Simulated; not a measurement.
# H_S in MgS (F-43m): charge-transition levels and formation energies

Aim: at which Fermi levels does H_S in MgS (F-43m) change its charge? The model is a cell of 54 host atoms with 1 S taken out and 1 H put in.

Main program and level: unnamed code; place-levels on r2SCAN runs: charge-transition levels and formation energies with image-charge correction and potential alignment at the atomic sites; PAW set soft_1.

**1. The starting structure**

The cell holds 54 atoms: 27 Mg, 26 S and 1 H. Cell: a = 12.014 Å, b = 12.014 Å, c = 12.014 Å, α = 60.0°, β = 60.0°, γ = 60.0°. It derives from MgS (space group F-43m). Nearest the centre at fractional (0.417, 0.417, 0.417): H28 at 0.00 Å, Mg29 at 2.45 Å, Mg45 at 2.45 Å, Mg33 at 2.45 Å, Mg27 at 2.45 Å, S16 at 4.00 Å, S24 at 4.00 Å, S12 at 4.00 Å.

As a file:

```xyz
54
Lattice="0.0000 8.4952 8.4952 8.4952 0.0000 8.4952 8.4952 8.4952 0.0000" Properties=species:S:1:pos:R:3 pbc="T T T"
Mg    0.0000    0.0000    0.0000
S     1.4159    1.4159    1.4159
Mg    2.8317    2.8317    0.0000
S     4.2476    4.2476    1.4159
Mg    5.6634    5.6634    0.0000
S     7.0793    7.0793    1.4159
Mg    2.8317    0.0000    2.8317
S     4.2476    1.4159    4.2476
Mg    5.6634    2.8317    2.8317
S     7.0793    4.2476    4.2476
Mg    8.4952    5.6634    2.8317
S     9.9110    7.0793    4.2476
Mg    5.6634    0.0000    5.6634
S     7.0793    1.4159    7.0793
Mg    8.4952    2.8317    5.6634
S     9.9110    4.2476    7.0793
Mg   11.3269    5.6634    5.6634
S    12.7427    7.0793    7.0793
Mg    0.0000    2.8317    2.8317
S     1.4159    4.2476    4.2476
Mg    2.8317    5.6634    2.8317
S     4.2476    7.0793    4.2476
Mg    5.6634    8.4952    2.8317
S     7.0793    9.9110    4.2476
Mg    2.8317    2.8317    5.6634
S     4.2476    4.2476    7.0793
Mg    5.6634    5.6634    5.6634
H     7.0793    7.0793    7.0793
Mg    8.4952    8.4952    5.6634
S     9.9110    9.9110    7.0793
Mg    5.6634    2.8317    8.4952
S     7.0793    4.2476    9.9110
Mg    8.4952    5.6634    8.4952
S     9.9110    7.0793    9.9110
Mg   11.3269    8.4952    8.4952
S    12.7427    9.9110    9.9110
Mg    0.0000    5.6634    5.6634
S     1.4159    7.0793    7.0793
Mg    2.8317    8.4952    5.6634
S     4.2476    9.9110    7.0793
Mg    5.6634   11.3269    5.6634
S     7.0793   12.7427    7.0793
Mg    2.8317    5.6634    8.4952
S     4.2476    7.0793    9.9110
Mg    5.6634    8.4952    8.4952
S     7.0793    9.9110    9.9110
Mg    8.4952   11.3269    8.4952
S     9.9110   12.7427    9.9110
Mg    5.6634    5.6634   11.3269
S     7.0793    7.0793   12.7427
Mg    8.4952    8.4952   11.3269
S     9.9110    9.9110   12.7427
Mg   11.3269   11.3269   11.3269
S    12.7427   12.7427   12.7427
```

Known beforehand: the electronic dielectric constant, 4.14, and the static one, 6.73, computed on the host (DFPT, PBEsol, on the r2SCAN cell), and a cell off the functional's own equilibrium shifts the ionic part.

The cell's shortest repeat is 12.0 Å.

**2. Charge states**

Levels follow from differences of total energies between charge states, each relaxed by itself.

Each atom starts 0.05 Å or so off its site in a random direction: a symmetric start keeps its symmetry, and would miss off-centre moves and Jahn–Teller distortions. Forces are taken at one point at (¼, ¼, ¼). The cell holds 1 electron more than the neutral one, with a uniform background that keeps it neutral on the whole.

The sampling was tested on the host first: at the k-points planned (1x1x1 shifted 0.25 0.25 0.25) its energy lies 0.020 eV an atom from the dense-mesh value, under the bound of 0.02 eV set for this test; that bounds the host's error, not the defect's.

One state's input; the others differ in charge, spin, start and seed, and in occupations where the table says so.

qm1.relax/input.yaml

```yaml
crystal:
  lattice:
    - [0.0, 2.83172021, 2.83172021]
    - [2.83172021, 0.0, 2.83172021]
    - [2.83172021, 2.83172021, 0.0]
  atoms:
    - { symbol: Mg, position: [0.0, 0.0, 0.0] }
    - { symbol: S, position: [0.25, 0.25, 0.25] }
  supercell: [3, 3, 3]
  defects: [{ substitution: { at: 27, symbol: H } }]
total_charge: -1
basis:
  ecutwfc: 500
  xc_grid: 2
hamiltonian:
  xc: r2scan
  pseudopotentials: { kind: paw, paw: { folder: soft_1 } }
kpoints:
  mp_grid: { grid: [1, 1, 1], shift: [0.25, 0.25, 0.25] }
scf:
  occupations: { method: fixed }
  max_iter: 60
output:
  forces: true
  charged_corrections: { epsilon: 4.14, static_epsilon: 6.73 }
relax:
  f_tol: 0.02
  max_steps: 80
  random_displacement: { amplitude: 0.05, seed: 2352 }
checkpoint:
  write: "../qm1.relax.run"
  compress: false
  write_wavefunctions: true
  write_every: 100000
```

On the command line:

```bash
$ dft run input.yaml --threads 4 --pin off --max-ram 15073MiB --backend cpu --events-out ev --progress --plain --runs-dir out
```

Defect states can disperse in a cell of this size, so the energy is taken again at a 2×2×2 shifted mesh, on the relaxed structure.

The run of this state that the levels use, under r2SCAN:

qm1.point/input.yaml

```yaml
crystal:
  checkpoint: "../qm1.relax.run"
  host: checkpoint
total_charge: -1
basis:
  ecutwfc: 500
  xc_grid: 2
hamiltonian:
  xc: r2scan
  pseudopotentials: { kind: paw, paw: { folder: soft_1 } }
kpoints:
  mp_grid: { grid: [2, 2, 2], shift: [0.5, 0.5, 0.5] }
scf:
  occupations: { method: fermi_dirac, width: 0.01 }
  max_iter: 60
output:
  forces: true
  eigenvalues: true
  charged_corrections:
    epsilon: 4.14
    static_epsilon: 6.73
    defect_position: [0.416667, 0.416667, 0.416667]
  eigenstates: { localisation: true }
  populations: true
  band_densities: [{ bands: [v1, v1] }, { bands: [c1, c1] }]
  write_density: true
  write_potential: true
  volumetric_format: npy
  elf: true
checkpoint:
  read: "../qm1.relax.run"
  write: "../qm1.point.run"
  compress: false
  write_wavefunctions: false
  write_every: 100000
```

Relaxations under r2SCAN at one point at (¼, ¼, ¼); times on 4 threads of Arm Neoverse V2, shared host:

```csv
charge,moment (μB),occupations,outcome,steps,largest displacement against the far atoms (Å),time
−1,0,fixed,converged,21,2.53,7 min
0,1,fixed,converged,12,1.12,11 min
+1,0,fixed,converged,4,0.05,89 s
+2,1,fixed,converged,14,0.48,17 min
```

Single points under r2SCAN at a 2×2×2 shifted mesh; times on 4 threads of Arm Neoverse V2, shared host:

```csv
charge,moment (μB),occupations,outcome,time
−1,0,fermi-dirac,converged,2.2 min
0,1,fermi-dirac,converged,5.6 min
+1,0,fermi-dirac,converged,2.3 min
+2,1,fermi-dirac,converged,5.9 min
```

Distances (Å) from H28 to the nearest atoms after relaxation with r2SCAN:

```csv
charge,moment (μB),1.,2.,3.,4.,5.,6.
−1,0,Mg 1.93,Mg 1.95,Mg 2.39,Mg 2.50,S 2.94,S 2.95
0,1,Mg 1.87,Mg 1.89,Mg 3.22,Mg 3.22,S 3.34,S 3.34
+1,0,Mg 2.49,Mg 2.50,Mg 2.50,Mg 2.50,S 3.97,S 3.97
+2,1,Mg 2.26,Mg 2.26,Mg 2.28,Mg 3.33,S 3.65,S 3.66
```

**3. Levels against the band edges, r2SCAN**

A charged cell interacts with its images and the background, and its potential has another zero than the host's. place-levels removes the first by a point-charge model, screened by the static dielectric constant since the ions have relaxed around the charge, and the second by comparing potentials at atoms far from the defect.

The host is a run of the defect-free crystal in the same cutoffs, grids and k-points, so that basis and sampling errors cancel in part in the differences. The host is run in a cell of 2 atoms on a matching mesh. Its band edges are searched through the zone by a band path, so the gap is smaller than, or equal to, that on the mesh. Chemical potentials are energies per atom of S (S12 rings, Pnnm, not the stable S8 form) and H (H2 molecule), run with the same functional and cutoff.

levels.point.yaml

```yaml
host:
  run: host.point.run
states: [qm1.point.run, q0_M1.point.run, qp1.point.run, qp2_M1.point.run]
geometry_from:
  qm1.point.run: qm1.relax.run
  q0_M1.point.run: q0_M1.relax.run
  qp1.point.run: qp1.relax.run
  qp2_M1.point.run: qp2_M1.relax.run
  host.point.run: host.relax.run
chemical_potentials:
  S:
    energy: -905.804739
    dataset: "<sha256 of the dataset>"
  H:
    energy: -15.945394
    dataset: "<sha256 of the dataset>"
epsilon: 4.14
static_epsilon: 6.73
vertical:
  - { from: qm1.point.run, to: qm1.point_neutral.run }
  - { from: qp1.point.run, to: qp1.point_neutral.run }
  - { from: qp2_M1.point.run, to: qp2_M1.point_neutral.run }
```

On the command line:

```bash
$ dft place-levels levels.point.yaml -- --threads 4 --pin off --max-ram 15073MiB
```

Numbers of over 12 decimals in the logs are rounded to 6 here.

The program printed:

```text
[... repeated set-up lines and file paths are left out, and long positions are rounded to six places ...]
(+2/+1) 0.000 eV above the valence edge (-0.546 eV without the band-filling correction), 4.143 eV under the conduction edge
(+1/0) 3.162 eV above the valence edge, 0.981 eV under the conduction edge
(0/-1) 3.188 eV above the valence edge, 0.955 eV under the conduction edge
formation energy of charge +2: +1.774 eV with the Fermi level at the valence edge
formation energy of charge +1: +1.774 eV with the Fermi level at the valence edge
formation energy of charge 0: +4.936 eV with the Fermi level at the valence edge
formation energy of charge -1: +8.124 eV with the Fermi level at the valence edge
vertical -1 to 0: no energy, since no alignment is typed
  the change from vertical[0].from (qm1.point.run) to vertical[0].to (qm1.point_neutral.run): by its potential at epsilon 4.14 it stands at 0.416 0.417 0.417, with an rms radius of about 1.3 Å (0.7 0.7 0.7 Å across the planes of the cell's vectors); [...]
vertical +1 to 0: no energy, since no alignment is typed
  the change from vertical[1].from (qp1.point.run) to vertical[1].to (qp1.point_neutral.run): by its potential at epsilon 4.14 it stands at 0.416 0.417 0.417, with an rms radius of about 3.2 Å (1.9 1.9 1.9 Å across the planes of the cell's vectors); [...]
vertical +2 to 0: no energy, since no alignment is typed
  the change from vertical[2].from (qp2_M1.point.run) to vertical[2].to (qp2_M1.point_neutral.run): by its potential at epsilon 4.14 it stands at 0.544 0.369 0.369, with an rms radius of about 4.6 Å (2.8 2.6 2.6 Å across the planes of the cell's vectors); [...]
  edges by r2scan, gap 4.143 eV; the host is sampled to repeats of 24.03 Å
  the defect's cells are sampled to repeats of 24.03 Å, like sampling
  charge +2: -75672.1310 eV with its correction of +0.566 eV, at epsilon 6.73, aligned at sites: -0.2942 eV, mean over 19 atomic sites at or beyond 6.01 Å from the defect at [0.4167, 0.4167, 0.4167], with +0.000000 for the charge's moments and without [...]
  states[3] (qp2_M1.point.run): levels filled in part (TS 0.004 eV): its energy is of no whole electron's
  charge +1: -75669.8655 eV with its correction of +0.127 eV, at epsilon 6.73, aligned at sites: -0.1619 eV, mean over 19 atomic sites at or beyond 6.01 Å from the defect at [0.4167, 0.4167, 0.4167], with +0.000000 for the charge's moments and without [...]
  charge 0: +0.000 eV for its dipole among its images, +0.000 omitted
  charge -1: -75657.8932 eV with its correction of +0.389 eV, at epsilon 6.73, aligned at sites: -0.1003 eV, mean over 19 atomic sites at or beyond 6.01 Å from the defect at [0.4167, 0.4167, 0.4167], with +0.000000 for the charge's moments and without [...]
  of states[3] (qp2_M1.point.run): it parts from the run at its places by a charge that spreads by about 2.8 Å along one vector (1.7 Å or more is wide), by its potential at epsilon 4.14, taken for that of held ions (one typed too small widens it), where the [...]
  of states[2] (qp1.point.run): it parts from the run at its places by a charge that spreads by about 1.9 Å along one vector (1.7 Å or more is wide), by its potential at epsilon 4.14, taken for that of held ions (one typed too small widens it), where the cell [...]
  of states[1] (q0_M1.point.run): stability_check_not_made
  of vertical[0].to (qm1.point_neutral.run): stability_check_not_made
  of vertical[1].from (qp1.point.run): it parts from the run at its places by a charge that spreads by about 1.9 Å along one vector (1.7 Å or more is wide), by its potential at epsilon 4.14, taken for that of held ions (one typed too small widens it), where [...]
  of vertical[1].to (qp1.point_neutral.run): stability_check_not_made
  vertical[2].from (qp2_M1.point.run): levels filled in part (TS 0.004 eV): its energy is of no whole electron's
  of vertical[2].from (qp2_M1.point.run): stability_check_not_made; [...]
  of vertical[2].to (qp2_M1.point_neutral.run): stability_check_not_made
```

Elapsed: 0.35 s, on 4 threads of Arm Neoverse V2, shared host.

Under r2SCAN the gap is 4.14 eV, (+2/+1) 0.00 (with band filling), (+1/0) 3.16, (0/−1) 3.19 eV.

Levels between the charges placed, in eV above the valence top:

```csv
,gap (eV),(+2/+1),(+1/0),(0/−1)
r2SCAN,4.14,0.00,3.16,3.19
```

Corrections by state:

```csv
charge,moment (μB),image terms and alignment (eV),band filling (eV),ε used,"over the lowest of its charge, as the program ranks them, band filling apart (eV)"
+2,1.0,0.566,-0.546,6.73,0.000
+1,0.0,0.127,-,6.73,0.000
0,1.0,0.000,-,-,0.000
−1,0.0,0.389,-,6.73,0.000
```

The charged structures listed were also run neutral, and place-levels reads from each pair, by the potential or the spins, how wide the charge is by which they differ; that can be the carrier of either run.

```csv
charge,rms radius (Å),spread where it is widest against the cell (Å),wide from (Å),reading
+2,4.6,2.78,1.70,wide
+1,3.2,1.87,1.70,wide
−1,1.3,0.75,1.70,narrow
```

The neutral runs of these pairs need not share the spin of the lowest neutral state, and very wide values only mean spread over the cell.

From the program's caveats on the states, each cut to its opening words:

- charge +2 (1 μB): it parts from the run at its places by a charge that spreads by about 2.8 Å along one vector (1.7 Å or more is wide), by its potential at epsilon 4.14, taken [...]
- charge +2 (1 μB): a band-filling correction moves a carrier to the host's band edge, which changes its energy by -0.546 eV
- charge +2 (1 μB), 0 (1 μB): flagged: stability check not made
- charge +1: it parts from the run at its places by a charge that spreads by about 1.9 Å along one vector (1.7 Å or more is wide), by its potential at epsilon 4.14, taken [...]
- charge +1: its alignment with the host at atomic sites is doubtful: the mean over the far sites moves by -0.1481 eV from their farther parts to their nearer, more than [...]

The host's formation energy from the elements is -1.647 eV per atom; it sets how far the chemical potentials can move.

Limit set by the element alone; other compounds of these elements are not counted. Chemical potentials from the elements' reference states: Mg 0.00 eV, S -3.29 eV, H 0.00 eV. Formation energy by charge state (Mg-rich; gap 4.14 eV):

```csv
charge,at valence top (eV),at conduction bottom (eV),correction included (eV)
+2,-1.52,6.76,0.02
+1,-1.52,2.62,0.13
0,1.64,1.64,0.00
−1,4.83,0.69,0.39
```

```tsv
Fermi level (eV)	lowest formation energy (eV)
0.00	-1.52
0.38	-1.14
0.75	-0.77
1.13	-0.39
1.51	-0.02
1.88	0.36
2.26	0.74
2.64	1.12
3.01	1.49
3.39	1.44
3.77	1.06
4.14	0.69
```

(Continued in part 2 of 2.)

[Logs are printed without paths, hosts, clocks, repeated set-up lines and the standing remarks that a program may print on its own settings, such as how far it seeks lower states.]

[Hosts, paths, dates, database ids (printed as entryN), source tags and the programs' standing remarks are cut or masked in the printed files.]

[Where a table of states has a column of steps, it counts the stored structures, which are thinned; the runs took as many ionic steps or more.]

[A defect's name tells the site on which it was built; relaxed atoms can leave that site.]

[For some hosts the program warned that the k-mesh of the response run may be too coarse for force constants and the static dielectric constant; such warnings are not shown here.]
